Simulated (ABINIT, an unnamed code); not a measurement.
# Mg2Ge (Fm-3m): G0W0 on several meshes in ABINIT

How does the mesh move the gap of Mg2Ge (Fm-3m)?

Method: PBE and many-body steps on it, plane waves, in ABINIT 10.8.3.

The database entry behind the starting cell differs from later determinations by our own check (0.1 to 0.3 % short, probably kX units), so it need not match the best structure at ambient conditions.

### 1. The starting structure

Symmetry: Fm-3m, No. 225, cubic system. The conventional cell has a = 6.378 Å, b = 6.378 Å, c = 6.378 Å, α = 90.00°, β = 90.00°, γ = 90.00°. Mg has 4 Ge at 2.76 Å nearest. Ge has 8 Mg at 2.76 Å nearest. Farther neighbours are not listed.

The cell and positions come from the Crystallography Open Database and are kept as given unless a step says otherwise.

### 2. Empty states on the mesh, 4×4×4 mesh, 479 bands

This step: ABINIT 10.8.3; DFT, PBE, plane waves, norm-conserving pseudopotentials.

The sums over transitions need many empty states on a uniform mesh; this step solves for them.

run.abi reads:

```
acell 3*1.0 Angstrom
rprim 
  0.000000000000 3.189000000000 3.189000000000
  3.189000000000 0.000000000000 3.189000000000
  3.189000000000 3.189000000000 -0.000000000000
ntypat 2
znucl 12 32
natom 3
typat 1 1 2
xred 
  0.250000000000 0.250000000000 0.250000000000
  0.750000000000 0.750000000000 0.750000000000
  0.000000000000 0.000000000000 0.000000000000
pp_dirpath "pseudos"
pseudos "Mg.upf, Ge.upf"
ecut 56
ngkpt 4 4 4
nshiftk 1
shiftk 0 0 0
kptopt 1
chksymbreak 0
iscf -2
irdden 1
istwfk *1
nband 479
nbdbuf 42
tolwfr 1e-09
nstep 60
prtvol 0
indata_prefix "in"
outdata_prefix "out"
tmpdata_prefix "tmp"
```

Run with:

```bash
OMP_NUM_THREADS=1 mpirun -n 8 abinit run.abi > log
```

Numbers of over 12 decimals in the logs are rounded to 6 here.

Output:

```text
.Version 10.8.3 of ABINIT. v10.8.2 released Aug 2026.

 Symmetries : space group Fm -3 m (#225); Bravais cF (face-center cubic)
[... echo of the input left out ...]
== DATASET  1 ==================================================================
-   mpi_nproc: 8, omp_nthreads: 1 (-1 if OMP is not activated)

--- !DatasetInfo
iteration_state: {dtset: 1, }
dimensions: {natom: 3, nkpt: 8, mband: 479, nsppol: 1, nspinor: 1, nspden: 1, mpw: 8801, }
cutoff_energies: {ecut:  56.0, pawecutdg:  -1.0, }
[...]
7.41235    7.41236    7.43223    7.43578    7.43578    7.43580    7.43710    7.43710
   7.44293    7.44293    7.44296    7.46412    7.48222    7.48223    7.48233    7.49265
   7.49265    7.49289    7.50052    7.53040    7.53152    7.56676    7.56848
 prteigrs : prtvol=0 or 1, do not print more k-points.

== END DATASET(S) ==============================================================
================================================================================

 -outvars: echo values of variables after computation  --------
            nband         479
             nkpt           8
          spgroup         225
 [... the other variables as echoed above ...]

 Calculation completed.
```

Run time: 6.1 min. Hardware: 8 MPI ranks of Arm Neoverse V1, shared host; peak memory 1.5 GiB; 49 min of CPU time.

This step gave:

```
gap                                                           : 0.1350 eV
k of the valence top                                          : 0, 0, 0
k of the conduction bottom                                    : 0.5, 0.5, 0
least direct gap                                              : 1.045 eV
k points computed                                             : 8
lowest point of the top converged band, above the valence top : 187.3607 eV
```

On this mesh the gap is 0.135 eV.

The density comes from a self-consistent run that is not shown.

### 3. Screening, 4×4×4 mesh, 190 bands, screening to 176.9 eV

The RPA dielectric matrix is built and inverted for each q.

This step: RPA screening on PBE, plane waves, norm-conserving pseudopotentials.

Changes to run.abi since step 2:

```diff
@@ -21,10 +21,11 @@
 chksymbreak 0
-iscf -2
-irdden 1
 istwfk *1
-nband 479
-nbdbuf 42
-tolwfr 1e-09
-nstep 60
-prtvol 0
+occopt 1
+irdwfk 1
+optdriver 3
+nband 190
+ecuteps 6.5
+inclvkb 2
+awtr 1
+symchi 1
 indata_prefix "in"
```

Output:

```text
.Version 10.8.3 of ABINIT. v10.8.2 released Aug 2026.

 Symmetries : space group Fm -3 m (#225); Bravais cF (face-center cubic)
[... echo of the input left out ...]
== DATASET  1 ==================================================================
-   mpi_nproc: 8, omp_nthreads: 1 (-1 if OMP is not activated)

--- !DatasetInfo
iteration_state: {dtset: 1, }
dimensions: {natom: 3, nkpt: 8, mband: 190, nsppol: 1, nspinor: 1, nspden: 1, mpw: 8801, }
cutoff_energies: {ecut:  56.0, pawecutdg:  -1.0, }
electrons: {nelect:   4.20000000E+01, charge:   0.00000000E+00, occopt:   1.00000000E+00, tsmear:   1.00000000E-02, }

 SCREENING: Calculation of the susceptibility and dielectric matrices

 Based on a program developped by R.W. Godby, V. Olevano, G. Onida, and L. Reining.
 Incorporated in ABINIT by V. Olevano, G.-M. Rignanese, and M. Torrent.
.Using double precision arithmetic ; gwpc =  8

[... cell and pseudopotentials left out ...]
--------------------------------------------------------------------------------

 ==== K-mesh for the wavefunctions ====
 Number of points in the irreducible wedge :     8
[... list of points left out ...]
 Together with 48 symmetry operations and time-reversal symmetry
 yields    64 points in the full Brillouin Zone.

 ==== Q-mesh for the screening function ====
 Number of points in the irreducible wedge :     8
[... list of points left out ...]
 Together with 48 symmetry operations and time-reversal symmetry
 yields    64 points in the full Brillouin Zone.

 setmesh: FFT mesh size selected  =    40x   40x   40
          total number of points  =        64000

 vcoul_init : cutoff-mode = AUXILIARY_FUNCTION
 q-points for optical limit:   1
     1)      0.000010    0.000020    0.000030

- screening: taking advantage of time-reversal symmetry
- Maximum band index for partially occupied states nbvw = 21
- Remaining bands to be divided among processors   nbcw = 169
- Number of bands treated by each node ~21

 Number of electrons calculated from density =   42.0000; Expected =   42.0000
 average of density, n =  0.095953
 r_s =    1.3550
 omega_plasma =   29.8803 [eV]

 calculating chi0 at frequencies [eV] :
  1    0.000000E+00    0.000000E+00
  2    0.000000E+00    2.988031E+01

--------------------------------------------------------------------------------
  q-point number  1        q = ( 0.000000, 0.000000, 0.000000) [r.l.u.]
--------------------------------------------------------------------------------
[... chi0 elements left out ...]
 For q-point:  0.000010 0.000020 0.000030
  dielectric constant =  37.3908
  dielectric constant without local fields =  41.9694

  Average fulfillment of the sum rule on Im[epsilon] for q-point    1 :     49.64  [%]
[... wings left out ...]
  q-point number  2        q = ( 0.250000, 0.000000, 0.000000) [r.l.u.]
--------------------------------------------------------------------------------
[... chi0 elements left out ...]
  Average fulfillment of the sum rule on Im[epsilon] for q-point    2 :     55.42  [%]

 [... 6 further q-points ...]
```

Wall time 2.5 min (8 MPI ranks); peak memory 4.2 GiB; 20 min of CPU time.

Numbers from this step:

```yaml
eps_infinity_with_local_fields_on_this_mesh_along_the_program_s_q_direction: 37.39
the_same_without_local_fields: 41.97
plasma_frequency: 29.88 eV
plane_waves_in_the_screening_matrix: 331
```

Local fields lower ε∞ by 11 %.

### 4. 4×4×4

The self-energy is evaluated for the states that the input lists, and the levels follow from it, in one-shot runs by the linearised quasiparticle equation.

This step: G0W0 on PBE, plane waves, norm-conserving pseudopotentials.

Changes to run.abi since step 3:

```diff
@@ -24,8 +24,17 @@
 irdwfk 1
-optdriver 3
+optdriver 4
 nband 190
+gwcalctyp 0
+ecutsigx 56
+symsigma 1
+nkptgw 2
+kptgw 
+  0.0000000000 0.0000000000 0.0000000000
+  0.5000000000 0.5000000000 0.0000000000
+bdgw 
+  19 25
+  20 23
 ecuteps 6.5
-inclvkb 2
-awtr 1
-symchi 1
+irdscr 1
+ppmodel 1
 indata_prefix "in"
```

Output:

```text
.Version 10.8.3 of ABINIT. v10.8.2 released Aug 2026.

 Symmetries : space group Fm -3 m (#225); Bravais cF (face-center cubic)
[... echo of the input left out ...]
== DATASET  1 ==================================================================
-   mpi_nproc: 8, omp_nthreads: 1 (-1 if OMP is not activated)

--- !DatasetInfo
iteration_state: {dtset: 1, }
dimensions: {natom: 3, nkpt: 8, mband: 190, nsppol: 1, nspinor: 1, nspden: 1, mpw: 8801, }
cutoff_energies: {ecut:  56.0, pawecutdg:  -1.0, }
electrons: {nelect:   4.20000000E+01, charge:   0.00000000E+00, occopt:   1.00000000E+00, tsmear:   1.00000000E-02, }

 SIGMA: Calculation of the GW corrections

 Based on a program developped by R.W. Godby, V. Olevano, G. Onida, and L. Reining.
 Incorporated in ABINIT by V. Olevano, G.-M. Rignanese, and M. Torrent.
.Using double precision arithmetic ; gwpc =  8

[... cell and pseudopotentials left out ...]
--------------------------------------------------------------------------------

 ==== K-mesh for the wavefunctions ====
 Number of points in the irreducible wedge :     8
[... list of points left out ...]
 Together with 48 symmetry operations and time-reversal symmetry
 yields    64 points in the full Brillouin Zone.

 ==== Q-mesh for screening function ====
 Number of points in the irreducible wedge :     8
[... list of points left out ...]
 Together with 48 symmetry operations and time-reversal symmetry
 yields    64 points in the full Brillouin Zone.

 vcoul_init : cutoff-mode = AUXILIARY_FUNCTION
 q-points for optical limit:   1
     1)      0.000010    0.000020    0.000030
 setmesh: FFT mesh size selected  =    60x   60x   60
          total number of points  =       216000

 Number of electrons calculated from density =   42.0000; Expected =   42.0000
 average of density, n =  0.095953
 r_s =    1.3550
 omega_plasma =   29.8803 [eV]

 === KS Band Gaps ===
  >>>> For spin  1
   Minimum direct gap =   1.0453 [eV], located at k-point      :   0.0000  0.0000  0.0000
   Fundamental gap    =   0.1347 [eV], Top of valence bands at :   0.0000  0.0000  0.0000
                                       Bottom of conduction at :   0.5000  0.5000  0.0000
 SIGMA fundamental parameters:
 PLASMON POLE MODEL  1
 number of plane-waves for SigmaX                 8801
 number of plane-waves for SigmaC and W            331
 number of plane-waves for wavefunctions          8801
 number of bands                                   190
 number of independent spin polarizations            1
 number of spinorial components                      1
 number of k-points in IBZ                           8
 number of q-points in IBZ                           8
 number of symmetry operations                      48
 number of k-points in BZ                           64
 number of q-points in BZ                           64
 number of frequencies for dSigma/dE                 9
 frequency step for dSigma/dE [eV]                0.25
 number of omega for Sigma on real axis              0
 max omega for Sigma on real axis  [eV]           0.00
 zcut for avoiding poles [eV]                     0.10

 EPSILON^-1 parameters (SCR file):
 dimension of the eps^-1 matrix on file            331
 dimension of the eps^-1 matrix used               331
 number of plane-waves for wavefunctions          8801
 number of bands                                   190
 number of q-points in IBZ                           8
 number of frequencies                               2
 number of real frequencies                          1
 number of imag frequencies                          1

 matrix elements of self-energy operator (all in [eV])

 Perturbative Calculation

--- !SelfEnergy_ee
iteration_state: {dtset: 1, }
kpoint     : [   0.000,    0.000,    0.000, ]
spin       : 1
KS_gap     :    1.045
QP_gap     :    1.609
Delta_QP_KS:    0.564
data: !SigmaeeData |
     Band     E0 <VxcDFT>   SigX SigC(E0)      Z dSigC/dE  Sig(E)    E-E0       E
       19   4.964 -11.379 -12.605   0.565   0.777  -0.287 -11.893  -0.514   4.450
       20   4.964 -11.379 -12.605   0.565   0.777  -0.287 -11.893  -0.514   4.450
       21   4.964 -11.379 -12.605   0.565   0.777  -0.287 -11.893  -0.514   4.450
       22   6.009 -11.247  -7.331  -3.852   0.783  -0.277 -11.197   0.050   6.059
       23   7.774  -9.833  -5.688  -4.090   0.777  -0.287  -9.790   0.043   7.817
       24   7.774  -9.833  -5.688  -4.090   0.777  -0.287  -9.790   0.043   7.817
       25   7.774  -9.833  -5.688  -4.090   0.777  -0.287  -9.790   0.043   7.817

--- !SelfEnergy_ee
iteration_state: {dtset: 1, }
kpoint     : [   0.500,    0.500,    0.000, ]
spin       : 1
KS_gap     :    2.156
QP_gap     :    2.580
Delta_QP_KS:    0.424
data: !SigmaeeData |
     Band     E0 <VxcDFT>   SigX SigC(E0)      Z dSigC/dE  Sig(E)    E-E0       E
       20   2.942 -10.548 -12.606   1.289   0.765  -0.308 -11.136  -0.588   2.354
       21   2.942 -10.548 -12.606   1.289   0.765  -0.308 -11.136  -0.588   2.354
       22   5.099  -8.133  -4.808  -3.534   0.790  -0.266  -8.298  -0.164   4.934
       23   5.507  -9.743  -6.202  -3.634   0.783  -0.276  -9.815  -0.072   5.435

== END DATASET(S) ==============================================================
================================================================================

 -outvars: echo values of variables after computation  --------
           etotal      0.0000000000E+00
            nband         190
             nkpt           8
          spgroup         225
 [... the other variables as echoed above ...]

 Calculation completed.
```

Elapsed: 21 s, on 8 MPI ranks; peak memory 3.5 GiB; 2.8 min of CPU time.

This step gave:

* G0W0 gap on the points computed: 0.484 eV
* starting gap on the mesh: 0.1350 eV
* k of the valence top: 0, 0, 0
* k of the conduction bottom: 0.5, 0.5, 0
* Z at the valence top: 0.777
* Z at the conduction bottom: 0.79
* least direct G0W0 gap on the computed points: 1.609 eV

The gap on the mesh goes from 0.13 eV to 0.48 eV, a correction of +0.35 eV.

### 5. Empty states on the mesh, 6×6×6 mesh, 208 bands

This step: DFT, PBE, plane waves, norm-conserving pseudopotentials.

Changes to run.abi since step 4:

```diff
@@ -16,3 +16,3 @@
 ecut 56
-ngkpt 4 4 4
+ngkpt 6 6 6
 nshiftk 1
@@ -21,20 +21,10 @@
 chksymbreak 0
+iscf -2
+irdden 1
 istwfk *1
-occopt 1
-irdwfk 1
-optdriver 4
-nband 190
-gwcalctyp 0
-ecutsigx 56
-symsigma 1
-nkptgw 2
-kptgw 
-  0.0000000000 0.0000000000 0.0000000000
-  0.5000000000 0.5000000000 0.0000000000
-bdgw 
-  19 25
-  20 23
-ecuteps 6.5
-irdscr 1
-ppmodel 1
+nband 208
+nbdbuf 18
+tolwfr 1e-09
+nstep 60
+prtvol 0
 indata_prefix "in"
```

Output:

```text
.Version 10.8.3 of ABINIT. v10.8.2 released Aug 2026.

 Symmetries : space group Fm -3 m (#225); Bravais cF (face-center cubic)
[... echo of the input left out ...]
== DATASET  1 ==================================================================
-   mpi_nproc: 8, omp_nthreads: 1 (-1 if OMP is not activated)

--- !DatasetInfo
iteration_state: {dtset: 1, }
dimensions: {natom: 3, nkpt: 16, mband: 208, nsppol: 1, nspinor: 1, nspden: 1, mpw: 8801, }
cutoff_energies: {ecut:  56.0, pawecutdg:  -1.0, }
[...]
4.01349    4.05488    4.17734    4.17734    4.17734    4.25835    4.25837    4.25857
   4.26854    4.26869    4.29951    4.30773    4.30797    4.31240    4.31809    4.32219
 prteigrs : prtvol=0 or 1, do not print more k-points.

== END DATASET(S) ==============================================================
================================================================================

 -outvars: echo values of variables after computation  --------
            nband         208
             nkpt          16
          spgroup         225
 [... the other variables as echoed above ...]

 Calculation completed.
```

Run time: 2.4 min. Hardware: 8 MPI ranks; peak memory 1.3 GiB; 19 min of CPU time.

Numbers from this step:

```yaml
gap: 0.1350 eV
k_of_the_valence_top: 0, 0, 0
k_of_the_conduction_bottom: 0.5, 0.5, 0
least_direct_gap: 1.045 eV
k_points_computed: 16
lowest_point_of_the_top_converged_band_above_the_valence_top: 98.7006 eV
```

On this mesh the gap is 0.135 eV.

### 6. Screening, 6×6×6 mesh, 190 bands, screening to 176.9 eV

This step: RPA screening on PBE, plane waves, norm-conserving pseudopotentials.

Changes to run.abi since step 5:

```diff
@@ -21,10 +21,11 @@
 chksymbreak 0
-iscf -2
-irdden 1
 istwfk *1
-nband 208
-nbdbuf 18
-tolwfr 1e-09
-nstep 60
-prtvol 0
+occopt 1
+irdwfk 1
+optdriver 3
+nband 190
+ecuteps 6.5
+inclvkb 2
+awtr 1
+symchi 1
 indata_prefix "in"
```

Output:

```text
.Version 10.8.3 of ABINIT. v10.8.2 released Aug 2026.

 Symmetries : space group Fm -3 m (#225); Bravais cF (face-center cubic)
[... echo of the input left out ...]
== DATASET  1 ==================================================================
-   mpi_nproc: 8, omp_nthreads: 1 (-1 if OMP is not activated)

--- !DatasetInfo
iteration_state: {dtset: 1, }
dimensions: {natom: 3, nkpt: 16, mband: 190, nsppol: 1, nspinor: 1, nspden: 1, mpw: 8801, }
cutoff_energies: {ecut:  56.0, pawecutdg:  -1.0, }
electrons: {nelect:   4.20000000E+01, charge:   0.00000000E+00, occopt:   1.00000000E+00, tsmear:   1.00000000E-02, }

 SCREENING: Calculation of the susceptibility and dielectric matrices

 Based on a program developped by R.W. Godby, V. Olevano, G. Onida, and L. Reining.
 Incorporated in ABINIT by V. Olevano, G.-M. Rignanese, and M. Torrent.
.Using double precision arithmetic ; gwpc =  8

[... cell and pseudopotentials left out ...]
--------------------------------------------------------------------------------

 ==== K-mesh for the wavefunctions ====
 Number of points in the irreducible wedge :    16
[... list of points left out ...]
 Together with 48 symmetry operations and time-reversal symmetry
 yields   216 points in the full Brillouin Zone.

 ==== Q-mesh for the screening function ====
 Number of points in the irreducible wedge :    16
[... list of points left out ...]
 Together with 48 symmetry operations and time-reversal symmetry
 yields   216 points in the full Brillouin Zone.

 setmesh: FFT mesh size selected  =    40x   40x   40
          total number of points  =        64000

 vcoul_init : cutoff-mode = AUXILIARY_FUNCTION
 q-points for optical limit:   1
     1)      0.000010    0.000020    0.000030

- screening: taking advantage of time-reversal symmetry
- Maximum band index for partially occupied states nbvw = 21
- Remaining bands to be divided among processors   nbcw = 169
- Number of bands treated by each node ~21

 Number of electrons calculated from density =   42.0000; Expected =   42.0000
 average of density, n =  0.095953
 r_s =    1.3550
 omega_plasma =   29.8803 [eV]

 calculating chi0 at frequencies [eV] :
  1    0.000000E+00    0.000000E+00
  2    0.000000E+00    2.988031E+01

--------------------------------------------------------------------------------
  q-point number  1        q = ( 0.000000, 0.000000, 0.000000) [r.l.u.]
--------------------------------------------------------------------------------
[... chi0 elements left out ...]
 For q-point:  0.000010 0.000020 0.000030
  dielectric constant =  22.8580
  dielectric constant without local fields =  25.7704

  Average fulfillment of the sum rule on Im[epsilon] for q-point    1 :     49.60  [%]
[... wings left out ...]
  q-point number  2        q = ( 0.166667, 0.000000, 0.000000) [r.l.u.]
--------------------------------------------------------------------------------
[... chi0 elements left out ...]
  Average fulfillment of the sum rule on Im[epsilon] for q-point    2 :     57.02  [%]

 [... 14 further q-points ...]
```

The job ended after 13 min (8 MPI ranks; peak memory 7.7 GiB).

Numbers from this step:

| Item | Value |
| --- | --- |
| ε∞ with local fields, on this mesh, along the program's q direction | 22.86 |
| the same without local fields | 25.77 |
| plasma frequency | 29.88 eV |
| plane waves in the screening matrix | 331 |

(Continued in part 2 of 2.)

[Paths, hosts, dates, memory and timing lines, banners, echoed tables and standing remarks are left out of the program output.]

[Logs are printed without paths, hosts, clocks, repeated set-up lines and the standing remarks that a program may print on its own settings, such as how far it seeks lower states.]

[Runs of the session that timed out or met a known fault of the program may be left out.]

[Hosts, paths, dates, database ids (printed as entryN), source tags and the programs' standing remarks are cut or masked in the printed files.]

[G0W0 gaps are taken among the corrected bands and points alone; a level outside them can change the order at an edge.]

[Where the unnamed code stands beside ABINIT at settings called matched, ABINIT's density can come from a denser mesh and the files from another edition; pairs whose starting gaps differed by over 0.03 eV were left out, so agreement reads better than it is.]
